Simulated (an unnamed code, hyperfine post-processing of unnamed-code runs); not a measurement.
Entries from a set of simulations; values are calculated unless marked as measured.

## Muon sites in LaCl3

The cell holds 17 atoms: 4 La, 12 Cl and 1 H. Its edges and angles: a = 7.544 Å, b = 7.544 Å, c = 8.743 Å, α = 90.0°, β = 90.0°, γ = 120.0°. It derives from LaCl3. Nearest the centre at fractional (0.822, 0.860, 0.140): H17 at 1.47 Å, Cl5 at 1.55 Å, Cl15 at 3.13 Å, Cl9 at 3.14 Å, Cl16 at 3.25 Å, Cl10 at 3.26 Å, Cl13 at 3.42 Å, Cl11 at 3.43 Å.

| Item | Value |
| --- | --- |
| method | DFT, PBE, plane-wave PAW, PAW set soft_2, collinear spin, scalar-relativistic (and 1 further level or step) |
| program | unnamed code and hyperfine post-processing of the unnamed code runs 1 |
| settings of one run | cutoff 420 eV, 2×2×2 k-mesh, Fermi-Dirac occupations, smearing width 0.02 eV, isotopes La: 139, Cl: 35, H: 1, quadrupole moments La: 0.206, Cl: -0.08112 barn, starting moments on H, summing to 0.8 μB |
| cost | 1 run, 8.1 min in all on 2 threads of Arm Neoverse V1, shared host (the runs of this entry) |
| notes | The run is spin-polarised, with a total moment of 1.00 μB a cell (absolute 1.02). The program’s warnings: gradients without spin orbit. Only a few starting points were tried, so a lower site may exist. The muon is held at rest: its zero-point motion, several tenths of an eV, can reorder sites and changes contact couplings. A charged cell sits in a uniform background, and the muon’s images lie only 7.5 Å apart, which can shift site energies by tenths of an eV. |
| lowest site found, positive muon | Cl 1.38, Cl 1.87 Å; Δ 0.158 μs⁻¹ |
| lowest site found, muonium | Cl 2.88, Cl 2.88 Å; A_iso 4618 MHz |

The positive muon binds to one Cl at 1.38 Å. The lowest neutral state keeps 103 % of free muonium's measured coupling (4463 MHz, which PBE overshoots by a few per cent), a compact atom in a cage.

[Hosts, paths, dates, database ids (printed as entryN), source tags and the programs' standing remarks are cut or masked in the printed files.]
